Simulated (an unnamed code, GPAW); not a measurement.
# Energy-loss spectra of PbO2 (model structure) at finite momentum

What would EELS show for PbO2 (model structure) at finite q? The structure is a model built here, which may or may not match a known phase. The cell is first relaxed with the unnamed code.

Program: GPAW 26.7.0. Level of theory: DFT, PBE, plane-wave PAW (GPAW data sets), scalar-relativistic, RPA, finite momentum transfer. Results are calculated unless marked as measured.

## Step 1: The starting structure

The cell holds 3 atoms: 1 Pb and 2 O. Cell: a = 3.309 Å, b = 3.309 Å, c = 27.956 Å, α = 90.0°, β = 90.0°, γ = 60.0°. All Sn replaced by Pb in a single layer of SnO2. Vacuum lies along c. The height across the vacuum is the one that the program set for its solve, not the one typed.

## Step 2: Relaxation

The structure was built or cut out here, so it is relaxed before any spectrum is computed.

This step: DFT, PBE, plane-wave PAW, default files, scalar-relativistic, relaxation (unnamed code).

The input, input.yaml:

```yaml
crystal:
  lattice:
    - [3.3093720308, -2.9e-09, 0.0]
    - [1.6546860179, 2.8660002478, 0.0]
    - [0.0, 0.0, 18.03074667]
  atoms:
    - { symbol: Pb, position: [0.3333333333, 0.3333333333, 0.5] }
    - { symbol: O, position: [0.0, 0.0, 0.44237743] }
    - { symbol: O, position: [0.6666666667, 0.6666666667, 0.55762257] }
  periodic: [true, true, false]
kpoints:
  mp_grid: { grid: [8, 8, 1] }
scf:
  occupations: { method: fermi_dirac, width: 0.05 }
hamiltonian:
  xc: pbe
output:
  forces: true
  stress: true
relax:
  f_tol: 0.02
  max_steps: 50
  cell: {}
```

The run is started by

```
dft run input.yaml --threads 1 --pin off --max-ram 4096MiB --backend cpu --events-out ev --progress --plain --runs-dir out
```

Numbers of over 12 decimals in the logs are rounded to 6 here.

Output:

```text
[...]
F+E_penalty+E_count = -13038.43642456 eV   max|allowed force component| = 3.981e-4 eV/Å   (the final SCF, on the basis selected at the relaxed cell)
  cell:  # Å, volume = 282.0621 Å³
    - [3.413267, -2.9842106686830684e-9, 0]
    - [1.706633, 2.955976, 0]
    - [0, 0, 27.955912]
  atoms:
    - { symbol: Pb, position: [0.333333, 0.333333, 0.322485] }
    - { symbol: O, position: [4.444805133485256e-19, 0, 0.284500] }
    - { symbol: O, position: [0.666667, 0.666667, 0.360471] }
[key lines of the parts left out:]
SCF converged after 5 iterations
Free energy (F): -13038.436425 eV
Fermi energy:    -7.365865 eV
P = ½ c Tr σ = 0.0266 N/m
```

Elapsed: 21 s, on 1 thread of Arm Neoverse V1, shared host; peak memory 0.44 GiB.

With the open boundary the program solves in a cell lengthened to 28.0 Å along the normal; volumes below are of that cell.

Step by step:

```
step  energy less that of the first step (eV)  largest force component (eV/Å)  volume (Å³)
   1                                   0.0000                          0.8318       265.15
   2                                  -0.1234                          0.0346       279.37
   3                                  -0.1233                          0.0228       281.21
   4                                  -0.1234                          0.0028       281.12
  5*                                  -0.1357                          0.0017       281.12
   6                                  -0.1355                          0.0004       282.06
  7*                                  -0.1359                          0.0004       282.06
```

Relaxation steps marked * repeat the geometry before them on a plane-wave basis chosen anew for their cell, so energy and pressure can jump there.

Forces are held to the 12 operations that the run works with; a distortion that breaks them can't arise in this run.

```
cell as run  before  after  change
      a (Å)   3.309  3.413  +3.1 %
      b (Å)   3.309  3.413  +3.1 %
```

The atoms that moved most (Å, along periodic axes as changes of fractional coordinates times the final cell, across vacuum about the mean position):

```
atom     dx     dy      dz  length
  O3  0.000  0.000   0.023   0.023
  O2  0.000  0.000  -0.023   0.023
```

The relaxed structure:

```xyz
3
Lattice="3.4133 0.0000 0.0000 1.7066 2.9560 0.0000 0.0000 0.0000 27.9559" Properties=species:S:1:pos:R:3
Pb    1.7066    0.9853    9.0154
O     0.0000    0.0000    7.9534
O     3.4133    1.9707   10.0773
```

The relaxation ends with a largest force component of 4.0e-4 eV/Å.

## Step 3: Ground state

First the ground state: is it a metal or has it a gap?

This step: DFT, PBE, plane-wave PAW (GPAW data sets), scalar-relativistic, ground state (GPAW 26.7.0).

The cell differs from the one that the last finished run ended in (c 27.956 → 18.031 Å).

The input, gs.py:

```python
from ase import Atoms
from ase.dft.bandgap import bandgap
from gpaw import GPAW, PW, FermiDirac

atoms = Atoms(['Pb', 'O', 'O'],
              cell=[[3.413266840195, -0.000000003001, 0.000000000000],
                    [1.706633422697, 2.955975792004, 0.000000000000],
                    [0.000000000000, 0.000000000000, 18.030746670000]],
              scaled_positions=[[0.333333333333, 0.333333333333, 0.500000000000],
                                [0.000000000000, 1.000000000000, 0.441104703700],
                                [0.666666666667, 0.666666666667, 0.558895296300]],
              pbc=[True, True, False])
atoms.calc = GPAW(mode=PW(450), xc='PBE', kpts={'size': (8, 8, 1), 'gamma': True},
                  occupations=FermiDirac(0.05), maxiter=150, txt='gs.txt')
print('energy (eV)', atoms.get_potential_energy())
print('Fermi level (eV)', atoms.calc.get_fermi_level())
print('valence electrons', atoms.calc.get_number_of_electrons())
print('gap (eV)', bandgap(atoms.calc, output=None)[0])
print('direct gap (eV)', bandgap(atoms.calc, direct=True, output=None)[0])
atoms.calc.write('gs.gpw')
```

The run is started by

```
OMP_NUM_THREADS=1 python gs.py
```

Output:

```text
__  _  _
 | _ |_)|_||  |
 |__||  | ||/\| - 26.7.0

Versions:
  Python: 3.12.14
  ASE:    3.29.0
  Numpy:  2.5.5
  Scipy:  1.18.1
  Libxc:  7.0.0

Input parameters:
  mode=PW(ecut=450.000000),
  kpts=MonkhorstPack(size=(8, 8, 1), gamma=True),
  maxiter=150,
  occupations=Occupations(name='fermi-dirac', width=0.05, fixmagmom=False),
  xc=XC(name='PBE')

Diagonalizing LCAO Hamiltonian
Converting LCAO to pw mode

[...]
|         15 |         2.832 |     0.000 |
|         16 |         4.581 |     0.000 |

Gap: 1.281 eV
Transition (v -> c):
  (s=0, k=7, n=12, [0.50, 0.25, 0.00]) -> (s=0, k=0, n=13, [0.00, 0.00, 0.00])
Direct/indirect transitions are different
Direct gap: 1.617 eV
Transition at: (s=0, k=0, n=12, [0.00, 0.00, 0.00])
vacuum-level: 3.000  # V

--- standard output ---
energy (eV) -14.621259
Fermi level (eV) -4.366525
valence electrons 26.0
gap (eV) 1.280649
direct gap (eV) 1.617351
[key lines of the parts left out:]
Converged in 10 steps
Free energy:     -14.621259
dipole moment: (-17.738221, -10.241167, 0.000018)  # |e|*Ang
```

Read-outs, printed or worked out from the files:

- energy: -14.62 eV
- Fermi energy: -4.367 eV
- gap on the k-mesh: 1.281 eV
- direct gap on the mesh: 1.617 eV
- electrons: 26

There is a gap, 1.28 eV on this mesh (points off the mesh can give less).

## Step 4: Bands for the response

The response needs many more empty bands than the density does.

This step: DFT, PBE, plane-wave PAW (GPAW data sets), scalar-relativistic, bands at fixed density (GPAW 26.7.0).

The input, nscf.py:

```python
from ase.dft.bandgap import bandgap
from gpaw import GPAW, FermiDirac

calc = GPAW('gs.gpw').fixed_density(kpts={'size': (24, 24, 1), 'gamma': True}, nbands=53, convergence={'bands': 47},
                                    occupations=FermiDirac(0.001), txt='nscf.txt')
print('gap (eV)', bandgap(calc, output=None)[0])
print('direct gap (eV)', bandgap(calc, direct=True, output=None)[0])
print('top band over the Fermi level (eV)', min(calc.get_eigenvalues(kpt=k)[46] for k in range(len(calc.get_ibz_k_points()))) - calc.get_fermi_level())
calc.write('full.gpw', mode='all')
```

The run is started by

```
OMP_NUM_THREADS=1 python nscf.py
```

Output:

```text
Diagonalizing LCAO Hamiltonian
Converting LCAO to pw mode
convergence criteria:
- Maximum integral of absolute [eigenst]ate change: 4e-08 eV^2 / valence electron
maximum number of iterations: 150

SCF iterations
|iter     |      energy | eigst |  dens |
|iter:   1||             | +3.49 |       |
|iter:   2||             | +2.12 |       |
|iter:   3||             | +1.25 |       |
[...]
|iter:  15||             | -6.92 |       |
|iter:  16||             | -7.39 |       |
|iter:  17||             | -7.77c|       |
SCF steps: 17
  __  _  _
 | _ |_)|_||  |
 |__||  | ||/\| - 26.7.0

Versions:
  Python: 3.12.14
  ASE:    3.29.0
  Numpy:  2.5.5
  Scipy:  1.18.1
  Libxc:  7.0.0

Input parameters:
  mode=PW(ecut=450.000000),
  convergence={'bands': 47},
  gpts=array([18, 18, 90]),
  kpts=MonkhorstPack(size=(24, 24, 1), gamma=True),
  maxiter=150,
  nbands=53,
  occupations=Occupations(name='fermi-dirac', width=0.001, fixmagmom=False),
  parallel={},
  xc=XC(name='PBE')

--- standard output ---
gap (eV) 1.275421
direct gap (eV) 1.617351
top band over the Fermi level (eV) 21.857958
```

Read-outs, printed or worked out from the files:

- gap on the k-mesh: 1.275 eV

## Step 5: Loss at finite momentum

The inverse dielectric function at finite momentum is what electrons and inelastic X-rays measure.

This step: DFT, PBE, plane-wave PAW (GPAW data sets), scalar-relativistic, RPA, finite momentum transfer (GPAW 26.7.0).

The input, eels.py:

```python
import numpy as np
from gpaw.response.df import DielectricFunction

df = DielectricFunction('full.gpw', frequencies={'type': 'nonlinear', 'domega0': 0.03, 'omega2': 8},
                        ecut=50,
                        eta=0.2,
                        nbands=47,
                        truncation='2D',
                        txt='df.txt')
for i, q_c in enumerate([[0.0416666667, 0.0000000000, 0.0000000000], [0.0833333333, 0.0000000000, 0.0000000000], [0.2083333333, 0.0000000000, 0.0000000000], [0.3333333333, 0.0000000000, 0.0000000000], [0.5000000000, 0.0000000000, 0.0000000000]]):
    df.get_eels_spectrum(xc='RPA', q_c=np.array(q_c), filename=f'eels_{i}.csv')
```

The run is started by

```
OMP_NUM_THREADS=1 python eels.py
```

Output:

```text
Using integrator: PointIntegrator
NonLinearFrequencyDescriptor(from 0.000 to 43.235 eV, 446 points)
Nonperiodic BCs:  [False False  True]
Using integrator: PointIntegrator
NonLinearFrequencyDescriptor(from 0.000 to 43.235 eV, 446 points)
Nonperiodic BCs:  [False False  True]

Calculating chi0 body with:
    Ground state adapter containing:
    Number of spins: 1
    Number of kpoints: 576
    Number of irreducible kpoints: 61
    Number of completely occupied states: 13
    Number of partially occupied states: 13

    Linear response parametrization:
    q_c: [0.0416666667, 0.0, 0.0]
    Number of frequency points: 446
    Planewave cutoff: 50.0
    Number of bands: 47
    Number of planewaves: 129
    Broadening (eta): 0.2

Integrating chi0 body.

Symmetries of q_c:
    Direct symmetries (Uq -> q): 2
    Indirect symmetries (TUq -> q): 0
In total 2 allowed symmetries.

300 groups of equivalent kpoints. 47.916667% reduction.

Integral kind: spectral function
```

Read-outs, printed or worked out from the files:

* centre of weight of the strongest loss peak in the window: 7.570 eV

The loss function −Im 1/ε(q,E) has structure finer than the step of the table below, so its rows give means over 1 eV, whole bins alone (the curve runs from 0 to 21.8 eV). Peaks (eV: height): q = 0.09 Å⁻¹ 7.5: 1.79, 11.6: 0.749; q = 0.18 Å⁻¹ 7.8: 0.931, 11.9: 0.611; q = 0.44 Å⁻¹ 9.2: 0.346, 15.5: 0.407; q = 0.71 Å⁻¹ 15.8: 0.303; q = 1.06 Å⁻¹ 7.2: 0.0756, 11.3: 0.160, 15.8: 0.222.

The momentum lies along (0.87, -0.50, 0.00); shown as far as the bands summed reach, 22 eV; for a sheet the height is as the program scales it. The loss function −Im 1/ε(q,E) by energy loss; means over each step:

```
energy loss (eV)  q = 0.09 Å⁻¹  q = 0.18 Å⁻¹  q = 0.44 Å⁻¹  q = 0.71 Å⁻¹  q = 1.06 Å⁻¹
               1        0.0116       0.00602       0.00225       0.00148       0.00128
               2        0.0709        0.0339        0.0147       0.00750       0.00514
               3         0.278         0.129        0.0397        0.0242        0.0114
               4         0.313         0.164        0.0669        0.0416        0.0194
               5         0.285         0.145        0.0578        0.0380        0.0323
               6         0.447         0.198        0.0613        0.0380        0.0333
               7         0.998         0.365         0.133        0.0987        0.0547
               8          1.23         0.849         0.228         0.104        0.0483
               9         0.564         0.602         0.328         0.139        0.0546
              10         0.427         0.369         0.251         0.162        0.0650
              11         0.538         0.392         0.210         0.168         0.132
              12         0.656         0.583         0.295         0.190         0.124
              13         0.480         0.485         0.334         0.214         0.135
              14         0.495         0.491         0.350         0.268         0.185
              15         0.443         0.485         0.372         0.281         0.214
              16         0.299         0.366         0.365         0.284         0.209
              17         0.231         0.257         0.252         0.206         0.150
              18         0.264         0.287         0.254         0.192         0.142
              19         0.243         0.275         0.258         0.200         0.138
              20         0.205         0.230         0.246         0.196         0.143
              21         0.214         0.229         0.230         0.198         0.155
```

## Step 6: Summary of results

| Quantity | Value |
| --- | --- |
| centre of weight of the strongest loss peak in the window (loss at finite momentum, q = 0.09 per Å) | 7.57 eV |

At q = 0.09 Å⁻¹ the loss function has distinct maxima near 7.5 eV and 11.6 eV. Heights and fine structure depend on the k-mesh and the broadening typed. Spin-orbit coupling is left out although heavy atoms are present. The window ends at 22 eV, and stronger loss can lie above it. Excitons are missing, and the PBE gap sets the onset of loss too low as a rule.

[Machine, clock and banner lines and Python warnings are left out of the logs.]

[Logs are printed without paths, hosts, clocks, repeated set-up lines and the standing remarks that a program may print on its own settings, such as how far it seeks lower states.]

[Hosts, paths, dates, database ids (printed as entryN), source tags and the programs' standing remarks are cut or masked in the printed files.]
